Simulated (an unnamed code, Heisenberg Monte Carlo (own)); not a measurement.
## From J_ij to an ordering temperature, by hand: NiCl2

Given the computed couplings of NiCl2, work out by hand what they imply, and check the program's own numbers.

Main program and level: unnamed code; PBEsol with U = 6 eV on Ni d; plane-wave spin-polarised DFT, collinear, default PAW files, exchange couplings from one run's states.

The database entry behind the starting cell differs from later determinations by our own check (an axis about 1.8 % long against later determinations), so it need not match the best structure at ambient conditions.

In doubt: couplings from runs with rigid moments are approximate, which bears on exchange couplings and what follows from them.

## 1. The starting structure

It takes space group R-3m (No. 166, trigonal). The conventional cell has a = 3.543 Å, b = 3.543 Å, c = 17.335 Å, α = 90.00°, β = 90.00°, γ = 120.00°. Ni has 6 Cl at 2.50 Å nearest. Nearest to Cl lie 3 Ni at 2.50 Å. Farther neighbours and most contacts between anions are not listed.

## 2. What the run gave

File input.yaml:

```yaml
crystal:
  lattice:
    - [3.543, 2.0455520038, 11.5566666666]
    - [0.0, 2.0455520038, 11.5566666666]
    - [1.7715, -1.0227760018, 11.5566666666]
  atoms:
    - { symbol: Ni, position: [0.0, 0.0, 0.0], spin: 1.7 }
    - { symbol: Ni, position: [0.5, 0.0, 0.0], spin: -1.7 }
    - { symbol: Cl, position: [0.875, 0.25, 0.25] }
    - { symbol: Cl, position: [0.375, 0.25, 0.25] }
    - { symbol: Cl, position: [0.625, 0.75, 0.75] }
    - { symbol: Cl, position: [0.125, 0.75, 0.75] }
magnetization:
  spin_polarized: true
kpoints:
  mp_grid: { grid: [5, 10, 10] }
  band_path:
    path:
      - [0.0, 0.0, 0.0]
      - [0.5, 0.5, 0.5]
      - [0.5, 0.171888279, 0.828111721]
      - [0.156223442, -0.171888279, 0.5]
      - [0.5, 0.0, 0.5]
      - [0.0, 0.0, 0.0]
      - [0.0, -0.3359441395, 0.3359441395]
    npoints: 11
hamiltonian:
  xc: pbesol
  hubbard:
    sites: [{ species: Ni, l: d, u_eff: 6.0, starting_ns: occupation_matrices }]
scf:
  occupations: { method: fermi_dirac, width: 0.05 }
  lower_state_search: "off"
output:
  write_bands: true
  eigenstates:
    nscf_kmesh: { grid: [6, 12, 12] }
    top_band: c48
    exchange_couplings: { magnetic: [{ species: Ni }] }
checkpoint:
  read: ground.run
```

Command:

```console
$ dft run input.yaml --threads 4 --pin off --max-ram 8192MiB --backend cpu --events-out ev --progress --plain --runs-dir out
```

Numbers of over 12 decimals in the logs are rounded to 6 here.

The program printed:

```text
[...]
k-point 0 ↑: bands = [... 28 lower, 3.6544, 3.7143, 3.9314, 3.9314, 6.8460, 6.8460, 8.5967, 9.9265, ... 5 higher]
  k-point 1 ↑: bands = [... 28 lower, 3.5470, 3.5918, 3.7770, 3.9029, 6.7641, 6.8417, 9.0142, 10.0920, ... 5 higher]
  k-point 2 ↑: bands = [... 28 lower, 3.1576, 3.4139, 3.6239, 3.8431, 6.6961, 6.8381, 9.7891, 10.2569, ... 5 higher]
  k-point 57 ↓: bands = [... 28 lower, 2.7350, 2.8156, 3.5223, 3.7273, 6.8551, 6.9499, 9.2731, 9.6790, ... 5 higher]
Occupation matrices written to <dir>
[key lines of the parts left out:]
SCF converged after 19 iterations
Magnetization: 0.0000 μB (32.0000 up, 32.0000 down)
Free energy (F): -15853.845207 eV
Fermi energy:    5.272231 eV
```

Run time: 26 min. Hardware: 4 threads of Arm Neoverse V1, shared host; peak memory 3.5 GiB.

This run about the antiferromagnetic state, at constrained moments, gave the couplings below. The convention is E = −Σ J_ij e_i·e_j over ordered pairs of unit vectors, so every pair counts twice and J > 0 favours parallel moments. The Ni atoms that carry the moments see the same couplings, so one of them stands for all; s is +1 for neighbours whose moment is parallel in this state and −1 for opposed ones.

```
distance (Å)  neighbours z   s  J (meV)
        3.54             6  +1    0.884
        6.13             6  -1  0.00741
        6.14             6  +1   0.0128
        7.08             6  -1   -0.131
        7.09             6  +1   -0.183
        7.92            12  -1  -0.0143
```

Shells beyond 7.92 Å are left out: from this cut on the running sum stays, over the next shells, within 2.5 % of the sum out to 10.6 Å, so closeness to the program's value is partly built in; the exercise shows the formula.

## 3. Mean-field temperature

In mean field each spin sees h = 2 J₀ m along its own direction, with J₀ = Σ z s J (the 2 comes from counting each pair twice). For classical unit spins m = coth x − 1/x with x = h/k_BT, which is x/3 for small x, so order sets in at k_BT = 2 J₀/3.

| distance (Å) | z × s × J | term (meV) | running J₀ (meV) | 2 J₀/3k_B (K) |
| --- | --- | --- | --- | --- |
| 3.54 | 6 × (+1) × (0.884) | 5.30 | 5.30 | 41.0 |
| 6.13 | 6 × (-1) × (0.00741) | -0.0445 | 5.26 | 40.7 |
| 6.14 | 6 × (+1) × (0.0128) | 0.0768 | 5.34 | 41.3 |
| 7.08 | 6 × (-1) × (-0.131) | 0.786 | 6.12 | 47.4 |
| 7.09 | 6 × (+1) × (-0.183) | -1.10 | 5.02 | 38.9 |
| 7.92 | 12 × (-1) × (-0.0143) | 0.172 | 5.20 | 40.2 |

With k_B = 0.08617 meV/K: T = 2 × 5.196 / (3 × 0.08617) = 40.2 K. The program, summing all shells, gives 39.9 K.

## 4. A check against total energies

The energy of a collinear order is −Σ z s J a spin, with the signs s of that order. Summed by program over every pair out to 10.6 Å, against the free energies of self-consistent runs at a smearing of 0.05 eV (meV a magnetic atom, above «antiferro q=(1/2,1/2,1/2) +−»; q in fractions of the reciprocal vectors of the smallest cell):

| typed order | from the couplings | self-consistent | largest moment (μB) |
| --- | --- | --- | --- |
| ferro + | 1.83 | 1.83 | 1.70 |
| antiferro q=(0,0,1/2) +− | 7.29 | 7.11 | 1.70 |
| antiferro q=(0,1/2,1/2) +− | 8.78 | 8.66 | 1.70 |

## 5. Summary of results

| Quantity | Value |
| --- | --- |
| J₀ from the table | 5.20 meV |
| mean-field temperature by hand | 40.2 K |
| mean-field temperature of the program | 39.9 K |

What this shows: The table gives J₀ = 5.20 meV and a mean-field temperature of 40.2 K, 0.77 % from the program's value. Summed by distance, the neighbours at 3.54 Å support the order most, with 5.30 meV. The negative terms, 2 of 6, work against the order and lower J₀ by 1.14 meV together. The couplings miss the energies of the other orders by up to 2 %; leaving out the last 1 Å of pairs moves the sums by up to 0.0449 meV. Fluctuations lower the estimate: 22.3 K by Tyablikov and 25.4 K by Monte Carlo (own code), smoothed heat-capacity peak, against 39.9 K in mean field.

What this leaves open: In sibling runs with other settings (the Hubbard U and the kind of rotation; 1 of 2 at rigid moments) this order has 145 K in mean field; it is not, or not firmly, in 1 (rigid moments). This exercise is set only for crystals whose listed pairs give the program's mean-field value within 4 %, so that agreement is no test of the method. Temperatures are for classical spins of fixed length. The cell is a database entry; whether it is the phase that this substance takes at low temperature was not checked, so the results belong to this structure alone. The program's own search for lower states was off in the run that this rests on.

[Logs and program files are shortened in this print: banners, set-up blocks, solver, clock and traceback lines can be left out without a mark of their own.]

[Logs are printed without paths, hosts, clocks, repeated set-up lines and the standing remarks that a program may print on its own settings, such as how far it seeks lower states.]

[Hosts, paths, dates, database ids (printed as entryN), source tags and the programs' standing remarks are cut or masked in the printed files.]

[Where a cell is said to come from a database of computed structures, the database is the Materials Project.]
